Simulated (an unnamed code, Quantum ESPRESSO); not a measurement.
**Mode couplings of VSe2 (P-3m1) in a second program**

Wanted: phonons, linewidths and couplings of VSe2 (P-3m1) from a second program. The first relaxation steps of the session are not shown, so no cell shown is the starting entry, unless a step says so.

Program: the unnamed code and Quantum ESPRESSO 7.5. Level of theory: DFT PBEsol, scalar-relativistic, plane waves, PAW, in the first sound run; inputs show where later runs differ. Results are calculated unless marked as measured.

Report form: the programs' logs are mostly left out.

### 1. The cell after earlier relaxation steps

Symmetry: P-3m1, No. 164, trigonal system. The conventional cell has a = 3.278 Å, b = 3.278 Å, c = 6.152 Å, α = 90.00°, β = 90.00°, γ = 120.00°. Nearest to V lie 6 Se at 2.46 Å. Nearest to Se lie 3 V at 2.46 Å. Farther neighbours and most contacts between anions are not listed.

### 2. Tight relaxation

Phonons are second derivatives about the minimum, so the remaining forces must be small: the thresholds are tightened. Earlier relaxation steps are not shown.

The input, input.yaml:

```yaml
crystal:
  lattice:
    - [3.2776108285, 0.0, 0.0]
    - [-1.6388054142, 2.8384942412, 0.0]
    - [0.0, 0.0, 6.152003839]
  atoms:
    - { symbol: V, position: [0.0, 0.0, 0.0], spin: 0.28 }
    - { symbol: Se, position: [0.3333333333, 0.6666666667, 0.2550793863] }
    - { symbol: Se, position: [0.6666666667, 0.3333333333, 0.7449206137] }
kpoints:
  mp_grid: { grid: [9, 9, 5] }
hamiltonian:
  xc: pbesol
scf:
  occupations: { method: gaussian, width: 0.15 }
output:
  forces: true
  stress: true
  eigenvalues: true
  populations: true
magnetization:
  spin_polarized: true
relax:
  adjacent_minimum: "off"
  f_tol: 0.001
  max_steps: 60
  cell: { stress_tol: 0.01 }
```

Command:

```bash
dft run input.yaml --threads 8 --pin off --max-ram 16384MiB --backend cpu --events-out ev --progress --plain --runs-dir out
```

Run time: 8.8 s. Hardware: 8 threads of Arm Neoverse V2, shared host; peak memory 0.53 GiB.

Little changed from the start: no atom moved by 0.005 Å and no cell edge by 0.1 %.

This step gave:

```yaml
pressure: -0.001293 GPa
volume_per_atom: 19.03 Å³
metallic_on_mesh: yes
gap_on_the_k_mesh: 0 eV
```

The largest force is now 2.0e-4 eV/Å and the largest stress component 0.0013 GPa.

### 3. Ground state with pw.x

ph.x needs a tightly converged ground state on the same k mesh; the cell is that of the step before.

This step: DFT PBEsol, scalar-relativistic, plane waves, GBRV ultrasoft pseudopotentials (Quantum ESPRESSO 7.5).

The input, pw.in:

```
&control
   calculation = 'scf'
   prefix = 'x'
   outdir = './tmp'
   pseudo_dir = './pseudo'
   tprnfor = .true.
   tstress = .true.
/
&system
   ibrav = 4
   celldm(1) = 6.1876661
   celldm(3) = 1.8782502
   nat = 3
   ntyp = 2
   ecutwfc = 45.0
   ecutrho = 360.0
   occupations = 'smearing'
   smearing = 'fd'
   degauss = 0.00734986
   nbnd = 24
/
&electrons
   conv_thr = 1.0d-11
   mixing_beta = 0.5
/
ATOMIC_SPECIES
 V      50.9415  V.upf
 Se     78.9710  Se.upf
ATOMIC_POSITIONS crystal
 V      0.000000000   0.000000000   0.000000000
 Se     0.333333333   0.666666667   0.255378539
 Se     0.666666667   0.333333333   0.744621461
K_POINTS automatic
 12 12 5 0 0 0
```

Command:

```bash
OMP_NUM_THREADS=1 mpirun -n 8 pw.x -nk 8 -in pw.in > pw.x.log
```

Numbers from this step:

```yaml
pressure: 0.04433 GPa
```

With these potentials, mesh and smearing the cell is at 0.044 GPa.

### 4. Second program, linear response: Fermi–Dirac smearing of 0.1 eV

ph.x gives each mode's frequency and linewidth; λ of a mode follows from Gaussian double-delta sums over the k mesh, here at four widths.

The input, ph.in:

```
phonons and couplings
&inputph
   prefix = 'x'
   outdir = './tmp'
   tr2_ph = 1.0d-15
   fildyn = 'x.dyn'
   fildvscf = 'dvscf'
   ldisp = .true.
   nq1 = 3
   nq2 = 3
   nq3 = 1
   electron_phonon = 'simple'
   el_ph_ngauss = 0
   el_ph_sigma = 0.00734986
   el_ph_nsigma = 4
   alpha_mix(1) = 0.5
   amass(1) = 50.9415
   amass(2) = 78.971
/
```

Command:

```bash
OMP_NUM_THREADS=1 mpirun -n 8 ph.x -nk 8 -in ph.in > ph.x.log
```

This step gave:

```yaml
highest_frequency_solved_or_plainly_interpolated: 358.5 cm⁻¹
omega_log_against_width: 12.22, 12.01, 12.08, 12.18 meV, at widths 0.1 to 0.4 eV
```

As ph.x prints them, no sum rule imposed; at the zone centre the sum is no linewidth. Double-delta sums:

```
    q1      q2  q3  star  mode  omega (meV)  lambda_q, sigma 0.1 eV  lambda_q, sigma 0.2 eV  lambda_q, sigma 0.3 eV  lambda_q, sigma 0.4 eV  half width at sigma 0.2 (meV)
     0       0   0     1     1       0.5175                       0                       0                       0                       0                              0
     0       0   0     1     2       0.5186                       0                       0                       0                       0                              0
     0       0   0     1     3       0.5186                       0                       0                       0                       0                              0
     0       0   0     1     4        18.34                  0.0635                  0.0354                  0.0268                  0.0224                        0.04363
     0       0   0     1     5        18.34                  0.0635                  0.0354                  0.0268                  0.0224                        0.04363
     0       0   0     1     6           27                  0.0216                  0.0113                  0.0091                   0.009                        0.03002
     0       0   0     1     7        27.56                       0                  0.0015                  0.0064                  0.0151                       0.004301
     0       0   0     1     8        27.56                       0                  0.0015                  0.0064                  0.0151                       0.004301
     0       0   0     1     9        44.45                       0                  0.0012                   0.007                  0.0129                       0.008809
     0  0.3333   0     6     1        9.219                  0.8856                  0.9978                  0.9657                  0.9128                         0.3107
     0  0.3333   0     6     2        11.82                  0.0321                   0.026                  0.0236                  0.0222                        0.01332
     0  0.3333   0     6     3        11.93                  0.0701                  0.0892                  0.0927                  0.0935                        0.04648
     0  0.3333   0     6     4         18.8                  0.0517                  0.0715                   0.079                  0.0804                        0.09256
     0  0.3333   0     6     5        21.71                  0.0938                  0.1068                  0.1166                  0.1204                         0.1846
     0  0.3333   0     6     6        23.26                  0.0314                  0.0289                  0.0266                   0.024                        0.05724
     0  0.3333   0     6     7         24.3                  0.0138                  0.0155                  0.0155                  0.0152                        0.03354
     0  0.3333   0     6     8        29.97                  0.0386                  0.0488                  0.0473                   0.045                         0.1606
     0  0.3333   0     6     9        37.99                   0.041                  0.0368                  0.0369                  0.0368                         0.1943
0.3333  0.3333   0     2     1        14.17                  0.1345                  0.1131                  0.0989                  0.0998                        0.08317
0.3333  0.3333   0     2     2        14.17                  0.1345                  0.1131                  0.0989                  0.0998                        0.08317
0.3333  0.3333   0     2     3           15                  0.0281                  0.0268                  0.0246                  0.0293                        0.02208
0.3333  0.3333   0     2     4        22.99                  0.0278                   0.022                  0.0194                  0.0181                        0.04264
0.3333  0.3333   0     2     5        22.99                  0.0278                   0.022                  0.0194                  0.0181                        0.04264
0.3333  0.3333   0     2     6        24.93                  0.0421                  0.0282                  0.0245                  0.0212                        0.06431
0.3333  0.3333   0     2     7         30.8                  0.0431                  0.0326                  0.0269                  0.0255                         0.1133
0.3333  0.3333   0     2     8         30.8                  0.0431                  0.0326                  0.0269                  0.0255                         0.1133
0.3333  0.3333   0     2     9        31.29                  0.0057                  0.0057                  0.0078                  0.0123                        0.02047
```

Mean over the q mesh without its centre; few wavevectors enter, so none of the widths can be taken as converged. Table of coupling constant λ, lambda by Gaussian width:

```
Gaussian width (eV)  coupling constant λ, lambda
              0.100                         1.06
              0.200                         1.17
              0.300                         1.14
              0.400                          1.1
```

λ runs from 1.06 at 0.1 eV to 1.1 at 0.4 eV.

### 5. Summary of results

| Property | Result |
| --- | --- |
| phonon run of the rows without a label of their own | PBEsol, q 3×3×1, k 12×12×5 |
| coupling λ by Gaussian sums at 0.2 eV, Quantum ESPRESSO, GBRV, cutoff 612 eV, q 3×3×1, k 12×12×5 | 1.17 |

In words: Under gradient-corrected functionals ph.x can misplace modes where the density is low; no frozen-phonon run checks these frequencies. In the last run that gave them, λ from the Gaussian sums is steady within 9.4 % between widths of 0.1 and 0.4 eV; these sums hold few wavevectors and leave out the zone centre. The phonon runs are not spin-polarised.

[Logs are printed without paths, hosts, clocks, repeated set-up lines and the standing remarks that a program may print on its own settings, such as how far it seeks lower states.]

[Hosts, paths, dates, database ids (printed as entryN), source tags and the programs' standing remarks are cut or masked in the printed files.]
